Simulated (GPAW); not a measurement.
# AlN: what the settings do to the optical spectrum, part 2 of 2

Settings are changed, step by step, from a base run on AlN. The cell comes from an older database entry, whose edges can differ from later determinations, mostly by under a per cent.

GPAW 26.7.0; DFT, PBE, plane-wave PAW (GPAW data sets), scalar-relativistic, RPA, optical limit.

So far, electronic dielectric constant ε∞, mean over x, y and z (by symmetry where fewer were run): step 3 (dielectric function, RPA) 4.31.

The database entry behind the starting cell differs from later determinations by our own check (inner coordinate u about 0.002 short), so it need not match the best structure at ambient conditions.

## Step 7: Scissors of 1 eV

df.py reads:

```python
from gpaw.response.df import DielectricFunction

df = DielectricFunction('full.gpw', frequencies={'type': 'nonlinear', 'domega0': 0.03, 'omega2': 8},
                        ecut=70,
                        eta=0.12,
                        nbands=33,
                        eshift=1,
                        txt='df.txt')
for direction in ['x', 'z']:
    df.get_dielectric_function(xc='RPA', direction=direction, filename=f'df_{direction}.csv')
```

The run is started by

```bash
> OMP_NUM_THREADS=1 python df.py
```

Numbers of over 12 decimals in the logs are rounded to 6 here.

Output:

```text
Using integrator: PointIntegrator
NonLinearFrequencyDescriptor(from 0.000 to 50.231 eV, 466 points)
Nonperiodic BCs:  [False False False]
Using integrator: PointIntegrator
NonLinearFrequencyDescriptor(from 0.000 to 50.231 eV, 466 points)
Nonperiodic BCs:  [False False False]

Calculating chi0 body with:
    Ground state adapter containing:
    Number of spins: 1
    Number of kpoints: 1008
    Number of irreducible kpoints: 112
    Number of completely occupied states: 8
    Number of partially occupied states: 8

    Linear response parametrization:
    q_c: [0.0, 0.0, 0.0]
[...]
Calculating chi0 optical extensions with:
    Ground state adapter containing:
    Number of spins: 1
    Number of kpoints: 1008
    Number of irreducible kpoints: 112
    Number of completely occupied states: 8
    Number of partially occupied states: 8

    Linear response parametrization:
    Number of frequency points: 466
    Planewave cutoff: 70.0
    Number of bands: 33
    Number of planewaves: 55
    Broadening (eta): 0.12
Integrating chi0 head and wings.

Symmetries of q_c:
    Direct symmetries (Uq -> q): 6
    Indirect symmetries (TUq -> q): 6
In total 12 allowed symmetries.

112 groups of equivalent kpoints. 88.888889% reduction.

Integral kind: spectral function wings
```

Run time: 15 s. Hardware: 1 thread of Arm Neoverse V1, shared host; peak memory 0.27 GiB.

Read-outs, printed or worked out from the files:

| Property | Result |
| --- | --- |
| electronic dielectric constant ε∞, mean over x, y and z (by symmetry where fewer were run) | 3.988 |
| main peak of Im epsilon, first axis | 8.969 eV |

The runs together, line E ∥ x. The Im ε, E ∥ x by photon energy; read off at these points:

```
photon energy (eV)  base run  scissors of 1 eV
             0.000         0                 0
             0.250   0.00267           0.00185
             0.500   0.00538           0.00372
             0.750   0.00817           0.00562
             1.000    0.0111           0.00759
             1.250    0.0142           0.00964
             1.500    0.0175            0.0118
             1.750    0.0211            0.0141
             2.000    0.0251            0.0166
             2.250    0.0297            0.0193
             2.500    0.0349            0.0222
             2.750    0.0411            0.0255
             3.000    0.0486            0.0293
             3.250    0.0581            0.0335
             3.500    0.0707            0.0385
             3.750    0.0896            0.0445
             4.000     0.125            0.0518
             4.250     0.256            0.0611
             4.500     0.343            0.0736
             4.750     0.874            0.0923
             5.000     0.855             0.128
             5.250      1.05             0.260
             5.500     0.966             0.346
             5.750      1.83             0.866
             6.000      2.46             0.862
             6.250      2.54              1.05
             6.500      4.36             0.969
             6.750      4.96              1.83
             7.000      5.70              2.46
             7.250      6.64              2.54
             7.500      6.58              4.36
             7.750      7.32              4.97
             7.966      8.45              5.33
             8.000      8.34              5.72
             8.250      5.96              6.64
             8.500      6.34              6.58
             8.578      6.49              6.80
             8.750      6.16              7.32
             8.959      5.04              8.45
             9.000      4.88              8.35
             9.250      4.35              5.99
             9.500      3.99              6.29
             9.750      3.60              6.21
            10.000      3.73              4.89
            10.250      3.79              4.37
            10.500      3.73              4.00
            10.750      4.20              3.62
            10.881      4.33              3.52
            11.000      3.99              3.74
            11.250      3.50              3.80
            11.500      3.43              3.76
            11.750      4.01              4.20
            12.000      4.02              4.00
            12.250      4.02              3.51
            12.500      4.35              3.44
            12.750      4.16              4.02
            13.000      4.36              4.03
            13.250      3.79              4.03
            13.500      3.53              4.37
            13.750      3.58              4.18
```

ε∞ goes from 4.31 to 3.99 and the main peak goes from 7.97 to 8.97 eV, at about the same cost with the bands' step included (this step alone took 15 s, against 14 s).

The most distinct maxima of the Im ε, E ∥ x (base run) lie at 7.97 and 8.58 eV, the highest at 7.97 eV. 

## Step 8: Scissors of 1.5 eV

Changes to df.py since step 7:

```diff
@@ -6,3 +6,3 @@
                         nbands=33,
-                        eshift=1,
+                        eshift=1.5,
                         txt='df.txt')
```

The run is started by

```bash
> OMP_NUM_THREADS=1 python df.py
```

Output:

```text
Using integrator: PointIntegrator
NonLinearFrequencyDescriptor(from 0.000 to 50.231 eV, 466 points)
Nonperiodic BCs:  [False False False]
Using integrator: PointIntegrator
NonLinearFrequencyDescriptor(from 0.000 to 50.231 eV, 466 points)
Nonperiodic BCs:  [False False False]

Calculating chi0 body with:
    Ground state adapter containing:
    Number of spins: 1
    Number of kpoints: 1008
    Number of irreducible kpoints: 112
    Number of completely occupied states: 8
    Number of partially occupied states: 8

    Linear response parametrization:
    q_c: [0.0, 0.0, 0.0]
[...]
Calculating chi0 optical extensions with:
    Ground state adapter containing:
    Number of spins: 1
    Number of kpoints: 1008
    Number of irreducible kpoints: 112
    Number of completely occupied states: 8
    Number of partially occupied states: 8

    Linear response parametrization:
    Number of frequency points: 466
    Planewave cutoff: 70.0
    Number of bands: 33
    Number of planewaves: 55
    Broadening (eta): 0.12
Integrating chi0 head and wings.

Symmetries of q_c:
    Direct symmetries (Uq -> q): 6
    Indirect symmetries (TUq -> q): 6
In total 12 allowed symmetries.

112 groups of equivalent kpoints. 88.888889% reduction.

Integral kind: spectral function wings
```

The job ended after 15 s (1 thread; peak memory 0.27 GiB).

Numbers from this step:

| Item | Value |
| --- | --- |
| electronic dielectric constant ε∞, mean over x, y and z (by symmetry where fewer were run) | 3.851 |
| main peak of Im epsilon, first axis | 9.468 eV |

The runs together, line E ∥ x. Table of Im ε, E ∥ x by photon energy; read off at these points:

```
photon energy (eV)  base run  scissors of 1.5 eV
              0.00         0                   0
              0.50   0.00538             0.00315
              1.00    0.0111             0.00641
              1.50    0.0175             0.00992
              2.00    0.0251              0.0138
              2.50    0.0349              0.0184
              3.00    0.0486              0.0238
              3.50    0.0707              0.0307
              4.00     0.125              0.0398
              4.50     0.343              0.0530
              5.00     0.855              0.0747
              5.50     0.966               0.129
              6.00      2.46               0.349
              6.50      4.36               0.859
              7.00      5.70               0.972
              7.50      6.58                2.47
              8.00      8.34                4.36
              8.50      6.34                5.74
              8.58      6.49                6.54
              9.00      4.88                6.59
              9.50      3.99                8.33
             10.00      3.73                6.32
             10.50      3.73                4.91
             10.88      4.33                4.45
             11.00      3.99                4.02
             11.50      3.43                3.73
             12.00      4.02                3.74
             12.50      4.35                4.00
             13.00      4.36                3.44
             13.50      3.53                4.04
```

ε∞ goes from 4.31 to 3.85 and the main peak goes from 7.97 to 9.47 eV, at about the same cost with the bands' step included (this step alone took 15 s, against 14 s).

The most distinct maxima of the Im ε, E ∥ x (base run) lie at 7.97 and 8.58 eV, the highest at 7.97 eV. 

## Step 9: Cost and result

Times include the step that made the bands; memory is that of the last step alone.

Times are for 1 thread of Arm Neoverse V1, shared host. Results by setting:

```
no.                       run  electronic dielectric constant ε∞, mean over x, y and z (by symmetry where fewer were run)  main peak of Im epsilon, first axis (eV)     time  memory (GiB)
  1  dielectric function, RPA                                                                                       4.315                                     7.969  2.5 min          0.27
  2       scissors of 0.25 eV                                                                                       4.226                                     8.218  2.5 min          0.27
  3        scissors of 0.5 eV                                                                                       4.142                                     8.468  2.5 min          0.27
  4       scissors of 0.75 eV                                                                                       4.064                                     8.718  2.5 min          0.27
  5          scissors of 1 eV                                                                                       3.988                                     8.969  2.5 min          0.27
  6        scissors of 1.5 eV                                                                                       3.851                                     9.468  2.5 min          0.27
```

## Step 10: Outcome

```
electronic dielectric constant ε∞, mean over x, y and z (by symmetry where fewer were run) (RPA) : 4.31
main peak of Im epsilon, first axis                                                              : 7.97 eV
```

ε∞ moves most in “scissors of 1.5 eV” (-11 %), “scissors of 1 eV” (-8 %) and “scissors of 0.75 eV” (-6 %). On the mesh the gap is 4.17 eV and the least direct gap 4.17 eV. Across the runs of step 9 the electronic dielectric constant ε∞, mean over x, y and z (by symmetry where fewer were run) runs from 3.85 (scissors of 1.5 eV) to 4.31 (dielectric function, RPA). Excitons and phonon-assisted transitions are missing; PBE gaps are as a rule too small, which pulls the onset down and ε∞ up. The sum runs over mesh points, so small or evenly spaced maxima can still be ripples of the mesh.

[Machine, clock and banner lines and Python warnings are left out of the logs.]

[Logs are printed without paths, hosts, clocks, repeated set-up lines and the standing remarks that a program may print on its own settings, such as how far it seeks lower states.]

[Hosts, paths, dates, database ids (printed as entryN), source tags and the programs' standing remarks are cut or masked in the printed files.]
